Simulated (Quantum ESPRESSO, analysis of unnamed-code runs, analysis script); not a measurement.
**Where C_Al puts its levels in AlN (P6_3mc) (Quantum ESPRESSO)**

Aim: transition levels and formation energies of C_Al in AlN (P6_3mc), from a cell of 72 host atoms with 1 Al taken out and 1 C put in.

Calculated with Quantum ESPRESSO 7.5; Quantum ESPRESSO plane-wave DFT, PBEsol, GBRV 1.5 PBEsol potentials.

## (1) The structure

The cell holds 72 atoms: 35 Al, 36 N and 1 C. Its edges and angles: a = 9.345 Å, b = 9.345 Å, c = 9.978 Å, α = 90.0°, β = 90.0°, γ = 120.0°. It derives from AlN (space group P6_3mc). Nearest the centre at fractional (0.444, 0.556, 0.500): C34 at 0.00 Å, N11 at 1.89 Å, N43 at 1.89 Å, N35 at 1.89 Å, N40 at 1.90 Å, Al9 at 3.08 Å, Al13 at 3.08 Å, Al41 at 3.08 Å.

As a file:

```xyz
72
Lattice="9.3450 0.0000 0.0000 -4.6725 8.0930 0.0000 0.0000 0.0000 9.9778" Properties=species:S:1:pos:R:3 pbc="T T T"
Al    1.5575    0.8992    2.4901
Al    0.0000    1.7984    4.9845
N     1.5575    0.8992    4.3946
N     0.0000    1.7984    1.9002
Al    1.5575    0.8992    7.4790
Al    0.0000    1.7984    9.9734
N     1.5575    0.8992    9.3835
N     0.0000    1.7984    6.8891
Al    0.0000    3.5969    2.4901
Al   -1.5575    4.4961    4.9845
N     0.0000    3.5969    4.3946
N    -1.5575    4.4961    1.9002
Al    0.0000    3.5969    7.4790
Al   -1.5575    4.4961    9.9734
N     0.0000    3.5969    9.3835
N    -1.5575    4.4961    6.8891
Al   -1.5575    6.2945    2.4901
Al   -3.1150    7.1938    4.9845
N    -1.5575    6.2945    4.3946
N    -3.1150    7.1938    1.9002
Al   -1.5575    6.2945    7.4790
Al   -3.1150    7.1938    9.9734
N    -1.5575    6.2945    9.3835
N    -3.1150    7.1938    6.8891
Al    4.6725    0.8992    2.4901
Al    3.1150    1.7984    4.9845
N     4.6725    0.8992    4.3946
N     3.1150    1.7984    1.9002
Al    4.6725    0.8992    7.4790
Al    3.1150    1.7984    9.9734
N     4.6725    0.8992    9.3835
N     3.1150    1.7984    6.8891
Al    3.1150    3.5969    2.4901
C     1.5575    4.4961    4.9845
N     3.1150    3.5969    4.3946
N     1.5575    4.4961    1.9002
Al    3.1150    3.5969    7.4790
Al    1.5575    4.4961    9.9734
N     3.1150    3.5969    9.3835
N     1.5575    4.4961    6.8891
Al    1.5575    6.2945    2.4901
Al    0.0000    7.1938    4.9845
N     1.5575    6.2945    4.3946
N     0.0000    7.1938    1.9002
Al    1.5575    6.2945    7.4790
Al    0.0000    7.1938    9.9734
N     1.5575    6.2945    9.3835
N     0.0000    7.1938    6.8891
Al    7.7875    0.8992    2.4901
Al    6.2300    1.7984    4.9845
N     7.7875    0.8992    4.3946
N     6.2300    1.7984    1.9002
Al    7.7875    0.8992    7.4790
Al    6.2300    1.7984    9.9734
N     7.7875    0.8992    9.3835
N     6.2300    1.7984    6.8891
Al    6.2300    3.5969    2.4901
Al    4.6725    4.4961    4.9845
N     6.2300    3.5969    4.3946
N     4.6725    4.4961    1.9002
Al    6.2300    3.5969    7.4790
Al    4.6725    4.4961    9.9734
N     6.2300    3.5969    9.3835
N     4.6725    4.4961    6.8891
Al    4.6725    6.2945    2.4901
Al    3.1150    7.1938    4.9845
N     4.6725    6.2945    4.3946
N     3.1150    7.1938    1.9002
Al    4.6725    6.2945    7.4790
Al    3.1150    7.1938    9.9734
N     4.6725    6.2945    9.3835
N     3.1150    7.1938    6.8891
```

Screening for the image-charge correction: ε∞ = (4.51, 4.51, 4.73) along x, y and z, ε0 = (8.19, 8.19, 9.69) along x, y and z, from a response run on this crystal (DFPT, PBEsol, ph.x of Quantum ESPRESSO) at that run's own cell.

The cell's shortest repeat is 9.3 Å.

## (2) Quantum ESPRESSO: the charge states

Each charge needs its own total energy at its own relaxed structure. These runs start from structures relaxed at a lower cutoff in the same cell. A uniform background keeps charged cells neutral.

Method: Quantum ESPRESSO plane-wave DFT, PBEsol, GBRV 1.5 PBEsol potentials. One state in full; the table below says how the others differ.

pw.in

```
&CONTROL
  calculation = 'relax'
  prefix = 'pwscf'
  outdir = './tmp'
  pseudo_dir = './pseudo'
  tprnfor = .true.
  disk_io = 'low'
  nstep = 70
  forc_conv_thr = 0.00097
  etot_conv_thr = 0.0001
/
&SYSTEM
  ibrav = 0
  nat = 72
  ntyp = 3
  ecutwfc = 40
  ecutrho = 324
  nbnd = 148
  occupations = 'fixed'
  tot_charge = 1
  nosym = .true.
/
&ELECTRONS
  conv_thr = 7d-08
  electron_maxstep = 100
  mixing_beta = 0.5
/
&IONS
  ion_dynamics = 'bfgs'
/
ATOMIC_SPECIES
Al    26.9815 al_pbesol_v1.uspp.F.UPF
N     14.0070 n_pbesol_v1.2.uspp.F.UPF
C     12.0110 c_pbesol_v1.2.uspp.F.UPF
CELL_PARAMETERS angstrom
   9.3449669907   -0.0000000009    0.0000000000
  -4.6724836458    8.0929788935    0.0000000000
   0.0000000000    0.0000000000    9.9778323650
ATOMIC_POSITIONS crystal
Al     0.2224679529    0.1112472774    0.2493000593
Al     0.1171351970    0.2236230795    0.5011633944
[... 6 atom lines left out ...]
Al     0.2299067659    0.4482558722    0.2523585513
Al     0.1172601366    0.5598191026    0.5012369077
N      0.2605284546    0.4640604030    0.4503792214
[... 1 atom line left out ...]
Al     0.2230548837    0.4447775182    0.7425241362
[... 19 atom lines left out ...]
Al     0.5522863205    0.4480560105    0.2525016563
C      0.4449945716    0.5557155908    0.5029352979
N      0.5370135660    0.4634242736    0.4505235345
[... 1 atom line left out ...]
Al     0.5557626851    0.4447043236    0.7423194738
[... 2 atom lines left out ...]
N      0.4451843729    0.5556591350    0.6583391409
Al     0.5523423993    0.7706975295    0.2523368165
[... 1 atom line left out ...]
N      0.5364326556    0.7398685476    0.4503089225
[... 1 atom line left out ...]
Al     0.5558916805    0.7776454817    0.7424888519
[... 26 atom lines left out ...]
N      0.7788436337    0.8886802899    0.6899192106
K_POINTS crystal
1
0.25 0.25 0.25 1.0
```

pp_potential.in

```
&INPUTPP
  prefix = 'pwscf'
  outdir = './tmp'
  filplot = 'potential.dat'
  plot_num = 11
/
&PLOT
  nfile = 1
  filepp(1) = 'potential.dat'
  iflag = 3
  output_format = 6
  fileout = 'potential.cube'
/
```

Launch:

```sh
$ OMP_NUM_THREADS=1 mpirun -n 4 pw.x -in pw.in > pw.out
$ OMP_NUM_THREADS=1 mpirun -n 4 pp.x -in pp_potential.in > pp_potential.out
```

What it wrote:

```text
[shortened: banners, details of potentials and solvers, and blank lines are left out]
     bravais-lattice index     =            0
     lattice parameter (alat)  =      17.6594  a.u.
     unit-cell volume          =    5092.3587 (a.u.)^3
     number of atoms/cell      =           72
     number of atomic types    =            3
     number of electrons       =       288.00
     number of Kohn-Sham states=          148
     kinetic-energy cutoff     =      40.0000  Ry
     charge density cutoff     =     324.0000  Ry
     scf convergence threshold =      7.0E-08
     mixing beta               =       0.5000
     number of iterations used =            8  plain     mixing
     energy convergence thresh.=      1.0E-04
     force convergence thresh. =      9.7E-04
     Exchange-correlation= SLA  PW   PSX  PSC
                           (   1   4  10   8   0   0   0)
     nstep                     =           70
     crystal axes: (cart. coord. in units of alat)
               a(1) = (   1.000000  -0.000000   0.000000 )
               a(2) = (  -0.500000   0.866025   0.000000 )
               a(3) = (   0.000000   0.000000   1.067723 )
     PseudoPot. # 1 for Al read from file:
     al_pbesol_v1.uspp.F.UPF
     Pseudo is Ultrasoft + core correction, Zval =  3.0
[...]
PseudoPot. # 2 for N  read from file:
     n_pbesol_v1.2.uspp.F.UPF
     Pseudo is Ultrasoft + core correction, Zval =  5.0
     PseudoPot. # 3 for C  read from file:
     c_pbesol_v1.2.uspp.F.UPF
     Pseudo is Ultrasoft + core correction, Zval =  4.0
     atomic species   valence    mass     pseudopotential
     Al                3.00    26.98150     Al( 1.00)
[...]
Forces acting on atoms (cartesian axes, Ry/au):
     atom    1 type  1   force =     0.00032236   -0.00041393   -0.00032212
[...]
Total force =     0.006407     Total SCF correction =     0.000218
[...]
number of scf cycles    =   1
     number of bfgs steps    =   0
     energy             new  =    -976.0671638332 Ry
     new trust radius        =       0.0017283758 bohr
[...]
ATOMIC_POSITIONS (crystal)
Al               0.2224726745        0.1112202115        0.2492829758
[...]
Self-consistent Calculation
     iteration #  1     ecut=    40.00 Ry     beta= 0.50
     total energy              =    -976.06719446 Ry
     estimated scf accuracy    <       0.00000920 Ry
     iteration #  2     ecut=    40.00 Ry     beta= 0.50
[...]
total energy              =    -976.06719720 Ry
     estimated scf accuracy    <       0.00000012 Ry
     iteration #  4     ecut=    40.00 Ry     beta= 0.50
[...]
k = 0.2500 0.4330 0.2341 ( 21770 PWs)   bands (ev):
   -10.0660  -7.8131  -7.5635  -7.5265  -7.2926  -7.1363  -7.0887  -6.8370
[...]
highest occupied, lowest unoccupied level (ev):     6.7157   11.2085
!    total energy              =    -976.06719721 Ry
     estimated scf accuracy    <       0.00000005 Ry
[...]
convergence has been achieved in   4 iterations
     Forces acting on atoms (cartesian axes, Ry/au):
     atom    1 type  1   force =     0.00019756   -0.00026306   -0.00018446
[...]
Total force =     0.004253     Total SCF correction =     0.000489
[...]
bfgs converged in   2 scf cycles and   1 bfgs steps
[...]
End of BFGS Geometry Optimization
     Final energy             =    -976.0671972101 Ry
[...]
ATOMIC_POSITIONS (crystal)
Al               0.2224726745        0.1112202115        0.2492829758
[...]
JOB DONE.
```

Run time: 2.5 min. Hardware: 4 MPI ranks of Arm Neoverse N1, shared host; peak memory 1.7 GiB.

The runs, on 4 MPI ranks of Arm Neoverse N1, shared host:

```tsv
charge	moment held (μB)	k-points	occupations	outcome	force calls	largest force component (eV/Å)	time
+1	no spin	one point at (¼, ¼, ¼)	fixed	converged	2	0.023	2.5 min
0	1	one point at (¼, ¼, ¼)	fixed	converged	3	0.018	7.3 min
```

## (3) Corrections and levels

A charged cell interacts with its periodic copies and the background. The energy of a point charge, screened by the host's static dielectric constant, removes the leading part. The potential at far atoms (Gaussian weight of 0.7 Å), less the host's and less the model's, gives a shift, which enters times the charge.

The host is the defect-free supercell at the same k-points; band edges come from the unit cell, dense mesh. Chemical potentials: Al (fcc), C (diamond) and N (N2 molecule), in the same program.

Quantum ESPRESSO, by state, in eV:

```tsv
charge	moment (μB)	energy over the host, electrons at the valence top	point-charge term	shift at far sites	its spread	correction
+1	0	-61.199	0.261	-0.037	0.041	0.224
0	1	-57.217	0.000	0.013	0.075	0.000
```

Potentials at atomic sites for charge +1, some of the atoms:

```tsv
atom	distance from the model charge, at the starting site (Å)	potential less the host's (eV)	point-charge model (eV)
N11	1.568	-0.109	-0.530
Al9	3.017	-0.114	-0.080
Al10	3.078	-0.151	-0.056
Al58	3.087	-0.150	-0.055
N3	3.652	-0.184	0.007
N67	3.655	-0.184	0.007
N60	4.351	0.059	0.062
Al21	4.388	0.007	0.064
N47	4.686	0.075	0.060
Al57	5.370	0.034	0.086
Al29	5.376	0.043	0.086
N23	5.692	0.042	0.112
Al30	5.872	0.057	0.104
N20	6.209	0.013	0.110
Al54	7.344	0.086	0.130
```

Levels between the charges obtained, the lowest state of each, in eV from the valence top:

```tsv
level	corrected	uncorrected
(+1/0)	3.757	3.981
```

Limit set by the element alone; other compounds of these elements are not counted. Chemical potentials from the elements' reference states: Al 0.00 eV, N -2.98 eV, C 0.00 eV. Formation energies (Al-rich), with the Fermi level at the valence top and at the conduction bottom (gap 4.08 eV):

```tsv
charge	at valence top (eV)	at conduction bottom (eV)	correction included (eV)
+1	4.45	8.53	0.22
0	8.21	8.21	0.00
```

Fermi level (eV), lowest formation energy (eV) and a bar from the least value:
```
     0.00       4.45 
     0.37       4.82 ###
     0.74       5.19 ######
     1.11       5.56 #########
     1.48       5.93 ############
     1.85       6.30 ###############
     2.22       6.68 ##################
     2.59       7.05 #####################
     2.96       7.42 ########################
     3.33       7.79 ###########################
     3.71       8.16 ##############################
     4.08       8.21 ##############################
```

Limit set by the element alone; other compounds of these elements are not counted. Chemical potentials from the elements' reference states: N 0.00 eV, Al -2.98 eV, C 0.00 eV. Formation energy by charge state (N-rich; gap 4.08 eV):

```tsv
charge	at valence top (eV)	at conduction bottom (eV)	correction included (eV)
+1	1.47	5.54	0.22
0	5.23	5.23	0.00
```

```
Fermi level (eV)  lowest formation energy (eV)
            0.00                          1.47
            0.37                          1.84
            0.74                          2.21
            1.11                          2.58
            1.48                          2.95
            1.85                          3.32
            2.22                          3.69
            2.59                          4.06
            2.96                          4.43
            3.33                          4.80
            3.71                          5.17
            4.08                          5.23
```

## (4) What came out

| Property | Result |
| --- | --- |
| gap of the host | 4.08 eV |
| formation energy at charge plus 1, Fermi level at the valence top, the exchanged atoms from their elements | 4.45 eV |
| formation energy at charge 0, Fermi level at the valence top, the exchanged atoms from their elements | 8.21 eV |

**Reading.** With Quantum ESPRESSO, C_Al has (+1/0) at 3.76 eV from the valence top, in doubt (see the remarks), in a gap of 4.08 eV (charges 0 to +1 were run). The largest correction, 0.224 eV at charge +1, is 0.261 eV from the point charge and -0.037 eV from the shift. (+1/0) stands at 3.76 eV corrected and at 3.97 eV with the shift of the neutral cell alone; the second value is within 0.25 eV of a band edge or past it. The correction assumes a bound carrier. At this k-point the host supercell misses the unit cell's energy on a dense mesh by 0.016 eV an atom, so the levels may move on a mesh. The foreign element is taken from its own standard phase; compounds that it forms with the host's elements would lower its chemical potential, for oxides and fluorides by several eV, and raise these energies as much. Where the chemical potentials rest on the N2 molecule, as in the limit rich in that element, it is taken at 0 K, with no correction of the binding and no zero-point energy. Limits: one k-point off the zone centre stands for the whole zone; PBEsol makes the gap too small and tends to spread out bound carriers.

[Logs are printed without paths, hosts, clocks, repeated set-up lines and the standing remarks that a program may print on its own settings, such as how far it seeks lower states.]

[Hosts, paths, dates, database ids (printed as entryN), source tags and the programs' standing remarks are cut or masked in the printed files.]

[Where a table of states has a column of steps, it counts the stored structures, which are thinned; the runs took as many ionic steps or more.]

[For some hosts the program warned that the k-mesh of the response run may be too coarse for force constants and the static dielectric constant; such warnings are not shown here.]
